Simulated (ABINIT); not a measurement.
# In2S3 (R-3c): G0W0 in ABINIT against the k mesh

Wanted: the cheapest k mesh that holds the gap of In2S3 (R-3c).

Program: ABINIT 10.8.3. Level of theory: PBEsol and many-body steps on it, plane waves. Results are calculated unless marked as measured.

## (1) The starting structure

It takes space group R-3c (No. 167, trigonal). The conventional cell has a = 6.561 Å, b = 6.561 Å, c = 17.570 Å, α = 90.00°, β = 90.00°, γ = 120.00°. Nearest to In lie 6 S at 2.51 to 2.75 Å. Nearest to S lie 4 In at 2.51 to 2.75 Å. Farther neighbours and most contacts between anions are not listed.

The cell and positions come from the Crystallography Open Database and are kept as given unless a step says otherwise.

## (2) Empty states on the mesh, 2×2×2 mesh, 436 bands

This step: ABINIT 10.8.3; DFT, PBEsol, plane waves, norm-conserving pseudopotentials.

The sums over transitions need many empty states on a uniform mesh; this step solves for them.

run.abi

```
acell 3*1.0 Angstrom
rprim 
  3.280500000020 1.893997558088 5.856666666700
  -3.280500000020 1.893997558088 5.856666666700
  0.000000000000 -3.787995116177 5.856666666700
ntypat 2
znucl 49 16
natom 10
typat 1 1 1 1 2 2 2 2 2 2
xred 
  0.355000000000 0.355000000000 0.355000000000
  0.145000000000 0.145000000000 0.145000000000
  0.645000000000 0.645000000000 0.645000000000
  0.855000000000 0.855000000000 0.855000000000
  0.560000000000 0.940000000000 0.250000000000
  0.250000000000 0.560000000000 0.940000000000
  0.940000000000 0.250000000000 0.560000000000
  0.440000000000 0.060000000000 0.750000000000
  0.750000000000 0.440000000000 0.060000000000
  0.060000000000 0.750000000000 0.440000000000
pp_dirpath "pseudos"
pseudos "In.upf, S.upf"
ecut 31
ngkpt 2 2 2
nshiftk 1
shiftk 0 0 0
kptopt 1
chksymbreak 0
iscf -2
irdden 1
istwfk *1
nband 436
nbdbuf 38
tolwfr 1e-09
nstep 60
prtvol 0
indata_prefix "in"
outdata_prefix "out"
tmpdata_prefix "tmp"
```

Command:

```console
> OMP_NUM_THREADS=2 mpirun -n 4 abinit run.abi > log
```

Numbers of over 12 decimals in the logs are rounded to 6 here.

Output:

```text
.Version 10.8.3 of ABINIT. v10.8.2 released Aug 2026.

 Symmetries : space group R-3 c (#167); Bravais hR (rhombohedral)
[... echo of the input left out ...]
== DATASET  1 ==================================================================
-   mpi_nproc: 4, omp_nthreads: 2 (-1 if OMP is not activated)

--- !DatasetInfo
iteration_state: {dtset: 1, }
dimensions: {natom: 10, nkpt: 4, mband: 436, nsppol: 1, nspinor: 1, nspden: 1, mpw: 12219, }
cutoff_energies: {ecut:  31.0, pawecutdg:  -1.0, }
[...]
2.90882    2.90882    2.90939    2.90939    2.90991    2.91001    2.93975    2.93976
   2.95046    2.97821    2.97879    2.98439    2.98555    2.98616    2.98688    2.98884
   2.99335    2.99612    2.99947    3.00510
 prteigrs : prtvol=0 or 1, do not print more k-points.

== END DATASET(S) ==============================================================
================================================================================

 -outvars: echo values of variables after computation  --------
            nband         436
             nkpt           4
          spgroup         167
 [... the other variables as echoed above ...]

 Calculation completed.
```

It took 4.5 min on 4 MPI ranks of AMD EPYC 9B45 (Zen 5), shared host; peak memory 0.84 GiB; 28 min of CPU time.

This step gave:

```yaml
gap: 0.6106 eV
k_of_the_valence_top: 0.5, 0, 0
k_of_the_conduction_bottom: 0, 0, 0
least_direct_gap: 0.6857 eV
k_points_computed: 4
lowest_point_of_the_top_converged_band_above_the_valence_top: 71.3314 eV
```

On this mesh the gap is 0.611 eV.

The density comes from a self-consistent run that is not shown.

## (3) Empty states on the mesh, 1×1×1 mesh, 145 bands

Changes to run.abi since step 2:

```diff
@@ -23,3 +23,3 @@
 ecut 31
-ngkpt 2 2 2
+ngkpt 1 1 1
 nshiftk 1
@@ -31,4 +31,4 @@
 istwfk *1
-nband 436
-nbdbuf 38
+nband 145
+nbdbuf 12
 tolwfr 1e-09
```

Command:

```console
> OMP_NUM_THREADS=8 abinit run.abi > log
```

Output:

```text
.Version 10.8.3 of ABINIT. v10.8.2 released Aug 2026.

 Symmetries : space group R-3 c (#167); Bravais hR (rhombohedral)
[... echo of the input left out ...]
== DATASET  1 ==================================================================
-   mpi_nproc: 1, omp_nthreads: 8 (-1 if OMP is not activated)

--- !DatasetInfo
iteration_state: {dtset: 1, }
dimensions: {natom: 10, nkpt: 1, mband: 145, nsppol: 1, nspinor: 1, nspden: 1, mpw: 12219, }
cutoff_energies: {ecut:  31.0, pawecutdg:  -1.0, }
[...]
kpt#   1, nband=145, wtk=  1.00000, kpt=  0.0000  0.0000  0.0000 (reduced coord)
[...]
1.11184    1.12715    1.12715    1.13876    1.13876    1.15514    1.16813    1.18525
   1.18525    1.18714    1.18714    1.19408    1.19426    1.19426    1.20481    1.20481
   1.22644

== END DATASET(S) ==============================================================
================================================================================

 -outvars: echo values of variables after computation  --------
            nband         145
             nkpt           1
          spgroup         167
 [... the other variables as echoed above ...]

 Calculation completed.
```

Wall time 67 s (8 threads); peak memory 0.17 GiB.

Numbers from this step:

```
gap                                                           : 0.6857 eV
k of the valence top                                          : 0, 0, 0
k of the conduction bottom                                    : 0, 0, 0
least direct gap                                              : 0.6857 eV
k points computed                                             : 1
lowest point of the top converged band, above the valence top : 26.89 eV
```

On this mesh the gap is 0.686 eV.

## (4) Empty states on the mesh, 4×4×4 mesh, 145 bands

Changes to run.abi since step 3:

```diff
@@ -23,3 +23,3 @@
 ecut 31
-ngkpt 1 1 1
+ngkpt 4 4 4
 nshiftk 1
```

Command:

```console
> OMP_NUM_THREADS=1 mpirun -n 8 abinit run.abi > log
```

Output:

```text
.Version 10.8.3 of ABINIT. v10.8.2 released Aug 2026.

 Symmetries : space group R-3 c (#167); Bravais hR (rhombohedral)
[... echo of the input left out ...]
== DATASET  1 ==================================================================
-   mpi_nproc: 8, omp_nthreads: 1 (-1 if OMP is not activated)
-    --> not optimal distribution: autoparal keyword recommended in input file <--

--- !DatasetInfo
iteration_state: {dtset: 1, }
dimensions: {natom: 10, nkpt: 13, mband: 145, nsppol: 1, nspinor: 1, nspden: 1, mpw: 12219, }
cutoff_energies: {ecut:  31.0, pawecutdg:  -1.0, }
[...]
1.11184    1.12715    1.12715    1.13876    1.13876    1.15514    1.16813    1.18525
   1.18525    1.18714    1.18714    1.19408    1.19426    1.19426    1.20481    1.20481
   1.22644
 prteigrs : prtvol=0 or 1, do not print more k-points.

== END DATASET(S) ==============================================================
================================================================================

 -outvars: echo values of variables after computation  --------
            nband         145
             nkpt          13
          spgroup         167
 [... the other variables as echoed above ...]

 Calculation completed.
```

The job ended after 4.5 min (8 MPI ranks; peak memory 1.3 GiB).

This step gave:

```
gap                                                           : 0.4699 eV
k of the valence top                                          : 0.25, 0, 0
k of the conduction bottom                                    : 0, 0, 0
least direct gap                                              : 0.6857 eV
k points computed                                             : 13
lowest point of the top converged band, above the valence top : 26.07 eV
```

On this mesh the gap is 0.470 eV.

## (5) Screening, 1×1×1 mesh, 133 bands, screening to 106.1 eV

The RPA dielectric matrix is built and inverted for each q.

This step: RPA screening on PBEsol, plane waves, norm-conserving pseudopotentials.

Changes to run.abi since step 4:

```diff
@@ -23,3 +23,3 @@
 ecut 31
-ngkpt 4 4 4
+ngkpt 1 1 1
 nshiftk 1
@@ -28,10 +28,11 @@
 chksymbreak 0
-iscf -2
-irdden 1
 istwfk *1
-nband 145
-nbdbuf 12
-tolwfr 1e-09
-nstep 60
-prtvol 0
+occopt 1
+irdwfk 1
+optdriver 3
+nband 133
+ecuteps 3.9
+inclvkb 2
+awtr 1
+symchi 1
 indata_prefix "in"
```

Output:

```text
.Version 10.8.3 of ABINIT. v10.8.2 released Aug 2026.

 Symmetries : space group R-3 c (#167); Bravais hR (rhombohedral)
[... echo of the input left out ...]
== DATASET  1 ==================================================================
-   mpi_nproc: 8, omp_nthreads: 1 (-1 if OMP is not activated)

--- !DatasetInfo
iteration_state: {dtset: 1, }
dimensions: {natom: 10, nkpt: 1, mband: 133, nsppol: 1, nspinor: 1, nspden: 1, mpw: 12219, }
cutoff_energies: {ecut:  31.0, pawecutdg:  -1.0, }
electrons: {nelect:   8.80000000E+01, charge:   0.00000000E+00, occopt:   1.00000000E+00, tsmear:   1.00000000E-02, }

 SCREENING: Calculation of the susceptibility and dielectric matrices

 Based on a program developped by R.W. Godby, V. Olevano, G. Onida, and L. Reining.
 Incorporated in ABINIT by V. Olevano, G.-M. Rignanese, and M. Torrent.
.Using double precision arithmetic ; gwpc =  8

[... cell and pseudopotentials left out ...]
--------------------------------------------------------------------------------

 ==== K-mesh for the wavefunctions ====
 Number of points in the irreducible wedge :     1
[... list of points left out ...]
 Together with 12 symmetry operations and time-reversal symmetry
 yields     1 points in the full Brillouin Zone.

 ==== Q-mesh for the screening function ====
 Number of points in the irreducible wedge :     1
[... list of points left out ...]
 Together with 12 symmetry operations and time-reversal symmetry
 yields     1 points in the full Brillouin Zone.

 setmesh: FFT mesh size selected  =    48x   48x   48
          total number of points  =       110592

 vcoul_init : cutoff-mode = AUXILIARY_FUNCTION
 q-points for optical limit:   1
     1)      0.000010    0.000020    0.000030

- screening: taking advantage of time-reversal symmetry
- Maximum band index for partially occupied states nbvw = 44
- Remaining bands to be divided among processors   nbcw = 89
- Number of bands treated by each node ~11

 Number of electrons calculated from density =   88.0000; Expected =   88.0000
 average of density, n =  0.059726
 r_s =    1.5870
 omega_plasma =   23.5743 [eV]

 calculating chi0 at frequencies [eV] :
  1    0.000000E+00    0.000000E+00
  2    0.000000E+00    2.357426E+01

--------------------------------------------------------------------------------
  q-point number  1        q = ( 0.000000, 0.000000, 0.000000) [r.l.u.]
--------------------------------------------------------------------------------
[... chi0 elements left out ...]
 For q-point:  0.000010 0.000020 0.000030
  dielectric constant = 206.3320
  dielectric constant without local fields = 289.0334

  Average fulfillment of the sum rule on Im[epsilon] for q-point    1 :     42.66  [%]
[... wings left out ...]
== END DATASET(S) ==============================================================
================================================================================

 -outvars: echo values of variables after computation  --------
           etotal      0.0000000000E+00
            nband         133
             nkpt           1
          spgroup         167
 [... the other variables as echoed above ...]

 Calculation completed.
```

The job ended after 8.2 s (8 MPI ranks; peak memory 2.7 GiB; 64 s of CPU time).

Numbers from this step:

| Item | Value |
| --- | --- |
| ε∞ with local fields, on this mesh, along the program's q direction | 206.3 |
| the same without local fields | 289.0 |
| plasma frequency | 23.57 eV |
| plane waves in the screening matrix | 549 |

Local fields lower ε∞ by 29 %. The value itself is an artefact of the mesh, where one narrow direct gap carries too much weight.

## (6) 1×1×1

This step: G0W0 on PBEsol, plane waves, norm-conserving pseudopotentials.

Changes to run.abi since step 5:

```diff
@@ -31,8 +31,15 @@
 irdwfk 1
-optdriver 3
+optdriver 4
 nband 133
+gwcalctyp 0
+ecutsigx 31
+symsigma 1
+nkptgw 1
+kptgw 
+  0.0000000000 0.0000000000 0.0000000000
+bdgw 
+  43 46
 ecuteps 3.9
-inclvkb 2
-awtr 1
-symchi 1
+irdscr 1
+ppmodel 1
 indata_prefix "in"
```

Output:

```text
.Version 10.8.3 of ABINIT. v10.8.2 released Aug 2026.

 Symmetries : space group R-3 c (#167); Bravais hR (rhombohedral)
[... echo of the input left out ...]
== DATASET  1 ==================================================================
-   mpi_nproc: 8, omp_nthreads: 1 (-1 if OMP is not activated)

--- !DatasetInfo
iteration_state: {dtset: 1, }
dimensions: {natom: 10, nkpt: 1, mband: 133, nsppol: 1, nspinor: 1, nspden: 1, mpw: 12219, }
cutoff_energies: {ecut:  31.0, pawecutdg:  -1.0, }
electrons: {nelect:   8.80000000E+01, charge:   0.00000000E+00, occopt:   1.00000000E+00, tsmear:   1.00000000E-02, }

 SIGMA: Calculation of the GW corrections

 Based on a program developped by R.W. Godby, V. Olevano, G. Onida, and L. Reining.
 Incorporated in ABINIT by V. Olevano, G.-M. Rignanese, and M. Torrent.
.Using double precision arithmetic ; gwpc =  8

[... cell and pseudopotentials left out ...]
--------------------------------------------------------------------------------

 ==== K-mesh for the wavefunctions ====
 Number of points in the irreducible wedge :     1
[... list of points left out ...]
 Together with 12 symmetry operations and time-reversal symmetry
 yields     1 points in the full Brillouin Zone.

 ==== Q-mesh for screening function ====
 Number of points in the irreducible wedge :     1
[... list of points left out ...]
 Together with 12 symmetry operations and time-reversal symmetry
 yields     1 points in the full Brillouin Zone.

 vcoul_init : cutoff-mode = AUXILIARY_FUNCTION
 q-points for optical limit:   1
     1)      0.000010    0.000020    0.000030
 setmesh: FFT mesh size selected  =    72x   72x   72
          total number of points  =       373248

 Number of electrons calculated from density =   88.0000; Expected =   88.0000
 average of density, n =  0.059726
 r_s =    1.5870
 omega_plasma =   23.5743 [eV]

 === KS Band Gaps ===
  >>>> For spin  1
   Minimum direct gap =   0.6855 [eV], located at k-point      :   0.0000  0.0000  0.0000
   Fundamental gap    =   0.6855 [eV], Top of valence bands at :   0.0000  0.0000  0.0000
                                       Bottom of conduction at :   0.0000  0.0000  0.0000
 SIGMA fundamental parameters:
 PLASMON POLE MODEL  1
 number of plane-waves for SigmaX                12219
 number of plane-waves for SigmaC and W            549
 number of plane-waves for wavefunctions         12219
 number of bands                                   133
 number of independent spin polarizations            1
 number of spinorial components                      1
 number of k-points in IBZ                           1
 number of q-points in IBZ                           1
 number of symmetry operations                      12
 number of k-points in BZ                            1
 number of q-points in BZ                            1
 number of frequencies for dSigma/dE                 9
 frequency step for dSigma/dE [eV]                0.25
 number of omega for Sigma on real axis              0
 max omega for Sigma on real axis  [eV]           0.00
 zcut for avoiding poles [eV]                     0.10

 EPSILON^-1 parameters (SCR file):
 dimension of the eps^-1 matrix on file            549
 dimension of the eps^-1 matrix used               549
 number of plane-waves for wavefunctions         12219
 number of bands                                   133
 number of q-points in IBZ                           1
 number of frequencies                               2
 number of real frequencies                          1
 number of imag frequencies                          1

 matrix elements of self-energy operator (all in [eV])

 Perturbative Calculation

--- !SelfEnergy_ee
iteration_state: {dtset: 1, }
kpoint     : [   0.000,    0.000,    0.000, ]
spin       : 1
KS_gap     :    0.685
QP_gap     :    1.167
Delta_QP_KS:    0.481
data: !SigmaeeData |
     Band     E0 <VxcDFT>   SigX SigC(E0)      Z dSigC/dE  Sig(E)    E-E0       E
       43   4.098 -13.170 -16.570   3.806   0.764  -0.309 -12.860   0.310   4.408
       44   4.098 -13.170 -16.570   3.806   0.764  -0.309 -12.860   0.310   4.408
       45   4.783 -12.919  -7.896  -4.017   0.787  -0.271 -12.127   0.792   5.575
       46   6.558 -12.509  -8.172  -3.565   0.782  -0.279 -11.905   0.604   7.162

 New Fermi energy :        1.834231E-01 Ha ,    4.991197E+00 eV

 === QP Band Gaps ===
  >>>> For spin  1
   Minimum direct gap =   1.1669 [eV], located at k-point      :   0.0000  0.0000  0.0000
   Fundamental gap    =   1.1669 [eV], Top of valence bands at :   0.0000  0.0000  0.0000
                                       Bottom of conduction at :   0.0000  0.0000  0.0000

== END DATASET(S) ==============================================================
================================================================================

 -outvars: echo values of variables after computation  --------
           etotal      0.0000000000E+00
            nband         133
             nkpt           1
          spgroup         167
 [... the other variables as echoed above ...]

 Calculation completed.
```

It took 3.2 s on 8 MPI ranks; peak memory 1.5 GiB.

Numbers from this step:

| Property | Result |
| --- | --- |
| G0W0 gap on the points computed | 1.167 eV |
| starting gap on the mesh | 0.6857 eV |
| k of the valence top | 0, 0, 0 |
| k of the conduction bottom | 0, 0, 0 |
| Z at the valence top | 0.764 |
| Z at the conduction bottom | 0.787 |
| least direct G0W0 gap on the computed points | 1.167 eV |

## (7) Screening, 2×2×2 mesh, 133 bands, screening to 106.1 eV

This step: RPA screening on PBEsol, plane waves, norm-conserving pseudopotentials.

Changes to run.abi since step 6:

```diff
@@ -23,3 +23,3 @@
 ecut 31
-ngkpt 1 1 1
+ngkpt 2 2 2
 nshiftk 1
@@ -31,15 +31,8 @@
 irdwfk 1
-optdriver 4
+optdriver 3
 nband 133
-gwcalctyp 0
-ecutsigx 31
-symsigma 1
-nkptgw 1
-kptgw 
-  0.0000000000 0.0000000000 0.0000000000
-bdgw 
-  43 46
 ecuteps 3.9
-irdscr 1
-ppmodel 1
+inclvkb 2
+awtr 1
+symchi 1
 indata_prefix "in"
```

Output:

```text
.Version 10.8.3 of ABINIT. v10.8.2 released Aug 2026.

 Symmetries : space group R-3 c (#167); Bravais hR (rhombohedral)
[... echo of the input left out ...]
== DATASET  1 ==================================================================
-   mpi_nproc: 8, omp_nthreads: 1 (-1 if OMP is not activated)

--- !DatasetInfo
iteration_state: {dtset: 1, }
dimensions: {natom: 10, nkpt: 4, mband: 133, nsppol: 1, nspinor: 1, nspden: 1, mpw: 12219, }
cutoff_energies: {ecut:  31.0, pawecutdg:  -1.0, }
electrons: {nelect:   8.80000000E+01, charge:   0.00000000E+00, occopt:   1.00000000E+00, tsmear:   1.00000000E-02, }

 SCREENING: Calculation of the susceptibility and dielectric matrices

 Based on a program developped by R.W. Godby, V. Olevano, G. Onida, and L. Reining.
 Incorporated in ABINIT by V. Olevano, G.-M. Rignanese, and M. Torrent.
.Using double precision arithmetic ; gwpc =  8

[... cell and pseudopotentials left out ...]
--------------------------------------------------------------------------------

 ==== K-mesh for the wavefunctions ====
 Number of points in the irreducible wedge :     4
[... list of points left out ...]
 Together with 12 symmetry operations and time-reversal symmetry
 yields     8 points in the full Brillouin Zone.

 ==== Q-mesh for the screening function ====
 Number of points in the irreducible wedge :     4
[... list of points left out ...]
 Together with 12 symmetry operations and time-reversal symmetry
 yields     8 points in the full Brillouin Zone.

 setmesh: FFT mesh size selected  =    48x   48x   48
          total number of points  =       110592

 vcoul_init : cutoff-mode = AUXILIARY_FUNCTION
 q-points for optical limit:   1
     1)      0.000010    0.000020    0.000030

- screening: taking advantage of time-reversal symmetry
- Maximum band index for partially occupied states nbvw = 44
- Remaining bands to be divided among processors   nbcw = 89
- Number of bands treated by each node ~11

 Number of electrons calculated from density =   88.0000; Expected =   88.0000
 average of density, n =  0.059726
 r_s =    1.5870
 omega_plasma =   23.5743 [eV]

 calculating chi0 at frequencies [eV] :
  1    0.000000E+00    0.000000E+00
  2    0.000000E+00    2.357426E+01

--------------------------------------------------------------------------------
  q-point number  1        q = ( 0.000000, 0.000000, 0.000000) [r.l.u.]
--------------------------------------------------------------------------------
[... chi0 elements left out ...]
 For q-point:  0.000010 0.000020 0.000030
  dielectric constant =  41.4099
  dielectric constant without local fields =  43.7583

  Average fulfillment of the sum rule on Im[epsilon] for q-point    1 :     42.85  [%]
[... wings left out ...]
  q-point number  2        q = ( 0.500000, 0.000000, 0.000000) [r.l.u.]
--------------------------------------------------------------------------------
[... chi0 elements left out ...]
  Average fulfillment of the sum rule on Im[epsilon] for q-point    2 :     48.65  [%]

 [... 2 further q-points ...]
```

Elapsed: 34 s, on 8 MPI ranks; peak memory 5.1 GiB.

This step gave:

| Property | Result |
| --- | --- |
| ε∞ with local fields, on this mesh, along the program's q direction | 41.41 |
| the same without local fields | 43.76 |
| plasma frequency | 23.57 eV |
| plane waves in the screening matrix | 549 |

(Part 1 of 2 ends here.)

[Paths, hosts, dates, memory and timing lines, banners, echoed tables and standing remarks are left out of the program output.]

[Logs are printed without paths, hosts, clocks, repeated set-up lines and the standing remarks that a program may print on its own settings, such as how far it seeks lower states.]

[Runs of the session that timed out or met a known fault of the program may be left out.]

[Hosts, paths, dates, database ids (printed as entryN), source tags and the programs' standing remarks are cut or masked in the printed files.]

[G0W0 gaps are taken among the corrected bands and points alone; a level outside them can change the order at an edge.]

[Where the unnamed code stands beside ABINIT at settings called matched, ABINIT's density can come from a denser mesh and the files from another edition; pairs whose starting gaps differed by over 0.03 eV were left out, so agreement reads better than it is.]
